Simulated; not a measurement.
# ScGa3 (Pm-3m): Migdal–Eliashberg transition temperature, part 2 of 2

Wanted: λ, ω_log and Tc of ScGa3 (Pm-3m). The cell shown first is a relaxed one, from steps not shown here.

DFT PBEsol, scalar-relativistic, plane waves, PAW; PAW set soft_1.

So far, coupling constant λ: step 2 (resistivity: q 2×2×2, k 8×8×8, scattering 12×12×12) 0.445; step 3 (k-mesh 9×9×9, q mesh 3×3×3) 0.446.

**4. Resistivity: q 3×3×3, k 12×12×12, scattering 20×20×20**

The next rung changes the k mesh of the density and its response; the scattering mesh, which samples the Fermi surface.

File input.yaml:

```yaml
crystal:
  lattice:
    - [4.0525089626, 0.0, 0.0]
    - [0.0, 4.0525089626, 0.0]
    - [0.0, 0.0, 4.0525089626]
  atoms:
    - { symbol: Sc, position: [0.0, 0.0, 0.0] }
    - { symbol: Ga, position: [0.0, 0.5, 0.5] }
    - { symbol: Ga, position: [0.5, 0.0, 0.5] }
    - { symbol: Ga, position: [0.5, 0.5, 0.0] }
kpoints:
  mp_grid: { grid: [12, 12, 12] }
hamiltonian:
  xc: pbesol
  pseudopotentials: { kind: paw, paw: { folder: soft_1 }, xc_functional: pbe }
scf:
  occupations: { method: methfessel_paxton, width: 0.2 }
output:
  eigenvalues: true
phonons:
  method: dfpt
  qmesh: [3, 3, 3]
  temperatures: { t_max: 1000, t_step: 50 }
  qpath:
    path:
      - [[0.0, 0.0, 0.0], [0.0, 0.5, 0.0], [0.5, 0.5, 0.0], [0.0, 0.0, 0.0], [0.5, 0.5, 0.5], [0.0, 0.5, 0.0]]
      - [[0.5, 0.5, 0.5], [0.5, 0.5, 0.0]]
    npoints: 6
  electrical_resistivity:
    mesh: [20, 20, 20]
    temperatures: [20.0, 50.0, 80.0, 100.0, 150.0, 200.0, 273.0, 300.0, 400.0, 500.0, 600.0, 800.0]
  superconductivity: { mesh: [20, 20, 20] }
```

Run with:

```
$ dft run input.yaml --threads 16 --pin off --max-ram 92160MiB --backend cuda --events-out ev --progress --plain --runs-dir out --max-vram 78GiB
```

Numbers of over 12 decimals in the logs are rounded to 6 here.

The log of the run:

```text
[...]
Crystal: 4 atoms, lattice volume = 66.554 Å³
Basis set: ecut = 420 eV, 1309 PW (Γ), exchange–correlation on 60×60×60 points (8 copies of the dense FFT grid, shifted against one another)
Bands: 30, of which v1, the nominal top of the filled ones, is band 25 counted from 1 (24 counted from 0)
Symmetry: 48 space group operations
k-points: 84 of 1728
[...]
SCF iter   1: F=—  HF=-13344.140443 eV  |F-HF|=—  |Δ(HF+E_count)|=         —  Δρ=5.36e-2  dr2=4.25e0  ethr=3.10e-3  ⟨swp⟩=5.1  Hψ=8839  notcnv=0
[...]
SCF iter   2: F=—  HF=-13343.337545 eV  |F-HF|=—  |Δ(HF+E_count)|=   8.03e-1  S|Δr|=    0.00e0  Δρ=2.54e-2  dr2=4.58e-1  ethr=3.10e-3  ⟨swp⟩=2.3  Hψ=5420  notcnv=0
[...]
SCF iter  12: F=-13343.204631 eV  HF=-13343.204631 eV  |F-HF|=5.46e-12  |Δ(HF+E_count)|=  7.28e-12  S|Δr|=    0.00e0  Δρ=3.85e-8  dr2=8.53e-13  ethr=1.00e-12  ⟨swp⟩=4.3  Hψ=9093  notcnv=0
the search or the solves at the SCF's close seem to have found levels that the self-consistency loop had missed (the run counts 2). By its estimate they hold under 1e-12 electrons; where the run keeps them, the occupations were computed again with them
SCF 1 converged in 12 iterations: F = -13343.204631 eV  dr2 = 8.53e-13
[...]
SCF iter   2: F=-13343.204631 eV  HF=-13343.204631 eV  |F-HF|=1.82e-12  |Δ(HF+E_count)|=  1.64e-11  S|Δr|=    0.00e0  Δρ=2.52e-8  dr2=3.89e-13  ethr=1.00e-12  ⟨swp⟩=4.4  Hψ=8521  notcnv=0
SCF 2 converged in 2 iterations: F = -13343.204631 eV  dr2 = 3.89e-13
[...]
SCF 3 converged in 12 iterations: F = -13343.204631 eV  dr2 = 8.56e-13
[...]
SCF converged after 12 iterations
[...]
vibrations of 27 cells: unjudged by the run; compare a larger repeat
[...]
--- Superconductivity: potentials and phonons of a 3×3×3 supercell ---
           mesh         λ    ħω_log (meV)  μ* declared at (meV)
       20×20×20    0.5437          16.684               20.038
       10×10×10    0.4607          16.906               20.100
          5×5×5    0.4443          17.072               20.087
  λ by the species' shares of the modes' patterns: Sc 0.1467, Ga 0.3970
[...]
0.08      4.085         4.200         3.865         3.875         3.876         3.885          3.878
      0.10      3.214         3.296         2.948         2.956         2.958         2.966          2.962
      0.12      2.446         2.503         2.174         2.177         2.184         2.187          2.187
      0.13      2.102         2.149         1.840         1.841         1.850         1.850          1.852
      0.14      1.786         1.824         1.541         1.538         1.550         1.547          1.551
      0.16      1.240         1.264         1.041         1.032         1.049         1.041          1.047
      0.20      0.483         0.491         0.393         0.379         0.399         0.386          0.394
[...]
vibrations of 27 cells: unjudged by the run; compare a larger repeat
[...]
```

The job ended after 47 s (1 × NVIDIA GB200 with 16 threads of Arm Neoverse V2, shared host; peak memory 5.9 GiB).

This step gave:

| Property | Result |
| --- | --- |
| zero point energy | 0.1143 eV/cell |
| highest frequency, solved or plainly interpolated | 260.9 cm⁻¹ |
| Debye temperature (second moment) | 304 K |
| resistivity at 300 K | 11.88 μΩ cm |
| coupling constant λ | 0.5437 |
| density of states at the Fermi level | 0.9478 states/eV a spin and cell |
| log mean phonon energy ħω_log | 16.68 meV |
| transport coupling constant λ_tr | 0.5422, 0.5422, 0.5422 (xx, yy, zz) |
| Drude plasma energy | 7.122, 7.122, 7.122 eV (xx, yy, zz) |
| resistivity times mean free path | 8.748, 8.748, 8.748 × 10⁻¹⁶ Ω m² (xx, yy, zz) |
| second-moment phonon energy ħω₂ | 20.04 meV |

Transition temperatures:

```csv
μ*,McMillan Tc (K),Allen–Dynes Tc (K),isotropic Fermi-surface Tc (K),isotropic full bandwidth Tc (K),anisotropic Fermi-surface Tc (K),anisotropic full bandwidth Tc (K),anisotropic narrow window Tc (K)
0.08,4.08,4.2,3.87,3.88,3.88,3.88,3.88
0.1,3.21,3.3,2.95,2.96,2.96,2.97,2.96
0.12,2.45,2.5,2.17,2.18,2.18,2.19,2.19
0.13,2.1,2.15,1.84,1.84,1.85,1.85,1.85
0.14,1.79,1.82,1.54,1.54,1.55,1.55,1.55
0.16,1.24,1.26,1.04,1.03,1.05,1.04,1.05
0.2,0.483,0.491,0.393,0.379,0.399,0.386,0.394
```

The Eliashberg function α²F has structure finer than the step of the table below, so its rows give means over 1 meV, whole bins alone (the curve runs from 0.127 to 32.5 meV). Peaks (meV: height): α²F 10.1: 0.154, 14.4: 0.488, 15.2: 0.518, 18.5: 0.503, 20.0: 0.287, 27.6: 0.524, 29.9: 0.745; α²F tr 10.1: 0.173, 14.4: 0.609, 15.2: 0.571, 18.5: 0.510, 20.0: 0.305, 27.6: 0.504, 29.9: 0.662.

Table of Eliashberg function α²F by phonon energy; means over each step:

```csv
phonon energy (meV),α²F,α²F tr
1,2.4e-4,1.0e-4
2,0.00190,0.00109
3,0.00520,0.00385
4,0.00988,0.00800
5,0.0165,0.0136
6,0.0250,0.0220
7,0.0351,0.0345
8,0.0508,0.0519
9,0.0722,0.0756
10,0.119,0.131
11,0.0906,0.0874
12,0.0668,0.0596
13,0.0509,0.0443
14,0.198,0.232
15,0.405,0.461
16,0.258,0.275
17,0.337,0.325
18,0.408,0.395
19,0.333,0.355
20,0.236,0.251
21,0.173,0.175
22,0.00875,0.00590
23,0,0
24,0,0
25,0,0
26,0.0128,0.0103
27,0.199,0.182
28,0.356,0.343
29,0.329,0.316
30,0.679,0.609
31,0.481,0.415
```

The Eliashberg function α²F has structure finer than the step of the table below, so its rows give means over 1 meV, whole bins alone (the curve runs from 0.127 to 32.5 meV). Peaks (meV: height): α²F 10.1: 0.154, 14.4: 0.488, 15.2: 0.518, 18.5: 0.503, 20.0: 0.287, 27.6: 0.524, 29.9: 0.745; Sc 14.4: 0.0737, 27.6: 0.449, 29.9: 0.569; Ga 10.1: 0.147, 14.4: 0.414, 15.2: 0.453, 16.9: 0.386, 18.5: 0.478, 20.0: 0.275, 30.7: 0.178.

The Eliashberg function α²F by phonon energy; means over each step:

```csv
phonon energy (meV),α²F,Sc,Ga
1,2.4e-4,2.7e-5,2.1e-4
2,0.00190,3.4e-4,0.00156
3,0.00520,8.8e-4,0.00431
4,0.00988,0.00166,0.00822
5,0.0165,0.00266,0.0138
6,0.0250,0.00390,0.0211
7,0.0351,0.00480,0.0303
8,0.0508,0.00544,0.0454
9,0.0722,0.00570,0.0665
10,0.119,0.00605,0.113
11,0.0906,0.00456,0.0860
12,0.0668,0.00276,0.0640
13,0.0509,0.00273,0.0482
14,0.198,0.0276,0.170
15,0.405,0.0552,0.349
16,0.258,0.0221,0.236
17,0.337,0.0168,0.320
18,0.408,0.0197,0.388
19,0.333,0.0154,0.317
20,0.236,0.0107,0.225
21,0.173,0.00448,0.169
22,0.00875,1.1e-4,0.00864
23,0,0,0
24,0,0,0
25,0,0,0
26,0.0128,0.0121,6.8e-4
27,0.199,0.174,0.0250
28,0.356,0.299,0.0562
29,0.329,0.262,0.0677
30,0.679,0.517,0.162
31,0.481,0.356,0.125
```

Anisotropic full-bandwidth solution, weighted at the Fermi level. Gaps:

```csv
mu*,T (K),mean gap (meV),5 % (meV),95 % (meV),mean Z
0.1,0.741,0.455,0.431,0.475,1.53
0.1,1.48,0.436,0.412,0.455,1.53
0.1,2.22,0.354,0.335,0.369,1.53
0.1,2.67,0.24,0.227,0.25,1.53
0.13,0.463,0.282,0.265,0.297,1.53
0.13,0.925,0.27,0.254,0.284,1.53
0.13,1.39,0.219,0.206,0.23,1.53
0.13,1.67,0.149,0.14,0.156,1.53
0.16,0.26,0.158,0.147,0.168,1.53
0.16,0.521,0.151,0.141,0.161,1.53
0.16,0.781,0.123,0.114,0.13,1.53
0.16,0.937,0.0832,0.0774,0.0882,1.53
```

dTc/da2F against phonon energy:

```csv
phonon energy (meV),dTc/da2F (K/meV)
1,-
2,5.64
3,5.10
4,4.59
5,4.15
6,3.78
7,3.46
8,3.20
9,2.97
10,2.76
11,2.59
12,2.43
13,2.29
14,2.17
15,2.05
16,1.94
17,1.85
18,1.77
19,1.69
20,1.61
21,1.54
22,1.48
23,1.42
24,1.36
25,1.31
26,1.26
27,1.22
28,1.18
29,1.14
30,1.10
31,1.07
32,1.03
```

The share of the Fermi-level states by lambda of a state:

```csv
lambda of a state,share of the Fermi-level states
0.4760,0.0016
0.4810,0
0.4860,0
0.4910,0.001
0.4960,0.0068
0.5010,0.0197
0.5050,0.0047
0.5100,0.0149
0.5150,0.0749
0.5200,0.0237
0.5250,0.0898
0.5300,0.061
0.5350,0.0182
0.5390,0.0953
0.5440,0.0799
0.5490,0.141
0.5540,0.0841
0.5590,0.109
0.5640,0.0695
0.5690,0.0107
0.5730,0.0579
0.5780,0.0268
0.5830,0.0033
0.5880,0.0071
```

**5. Outcome**

```json
{
 "meshes": "q 3×3×3, k 12×12×12, scattering 20×20×20",
 "coupling constant λ": "0.544",
 "log mean phonon energy ħω_log": "16.7 meV",
 "Allen–Dynes Tc at μ* = 0.1": "3.3 K",
 "Allen–Dynes Tc at μ* = 0.13": "2.15 K",
 "anisotropic Eliashberg Tc at μ* = 0.1": "2.97 K",
 "anisotropic Eliashberg Tc at μ* = 0.13": "1.85 K"
}
```

**Reading.** In the last run (PBEsol, q 3×3×3, k 12×12×12, scattering 20×20×20), with λ = 0.54 and ħω_log = 16.7 meV, Tc at μ* = 0.13 is 2.1 K by McMillan's formula, 2.1 K by Allen and Dynes's and 1.9 K by the anisotropic Eliashberg equations. Allen and Dynes's formula meets the measured 2.1 K at μ* near 0.13. Raising μ* from 0.10 to 0.16 lowers the Allen–Dynes value from 3.3 to 1.3 K. The mean gap at a quarter of Tc gives 2Δ/k_B Tc = 3.54, against 3.53 in weak-coupling theory. By the run's own test λ is not converged in the fine mesh: it moves by 15 % between the two finest. The run's transport test calls it not converged in the mesh; ρ(300 K) moves by 9 % in the component that moves most. λ of these runs moves by 15 to 16 % between their two finest meshes, and Tc by more, so small gaps between the runs or to the measured value rank nothing. Over the runs, λ takes the values 0.445, 0.446 and 0.544, in the order shown. μ* is a typed number, phonons are harmonic, and spin fluctuations are left out; at μ* = 0.13 McMillan's formula turns 1 % in λ into about 4.3 % in Tc.

Calculation against experiment:

```
                                                   quantity  measured  Allen–Dynes, PBEsol, q 2×2×2, fine 12×12×12  Eliashberg, PBEsol, q 2×2×2, fine 12×12×12  Allen–Dynes, PBEsol, q 3×3×3, fine 12×12×12  Eliashberg, PBEsol, q 3×3×3, fine 12×12×12  Allen–Dynes, PBEsol, q 3×3×3, fine 20×20×20  Eliashberg, PBEsol, q 3×3×3, fine 20×20×20
superconducting transition temperature (μ* = 0.13) (kelvin)       2.1                               0.77 (-63.3 %)                              0.66 (-68.5 %)                               0.77 (-63.2 %)                              0.66 (-68.5 %)                                2.15 (+2.4 %)                              1.85 (-11.9 %)
```

Measured values from arxiv:1205.6836 (2012).

**Verdict.** For the superconducting transition temperature, of the levels listed nearest comes Allen–Dynes, PBEsol, q 3×3×3, fine 20×20×20 (+2.4 %, good agreement) and farthest Eliashberg, PBEsol, q 2×2×2, fine 12×12×12 (-68.5 %, a clear miss). Limits of convergence are named above.

[Logs are printed without paths, hosts, clocks, repeated set-up lines and the standing remarks that a program may print on its own settings, such as how far it seeks lower states.]

[Hosts, paths, dates, database ids (printed as entryN), source tags and the programs' standing remarks are cut or masked in the printed files.]
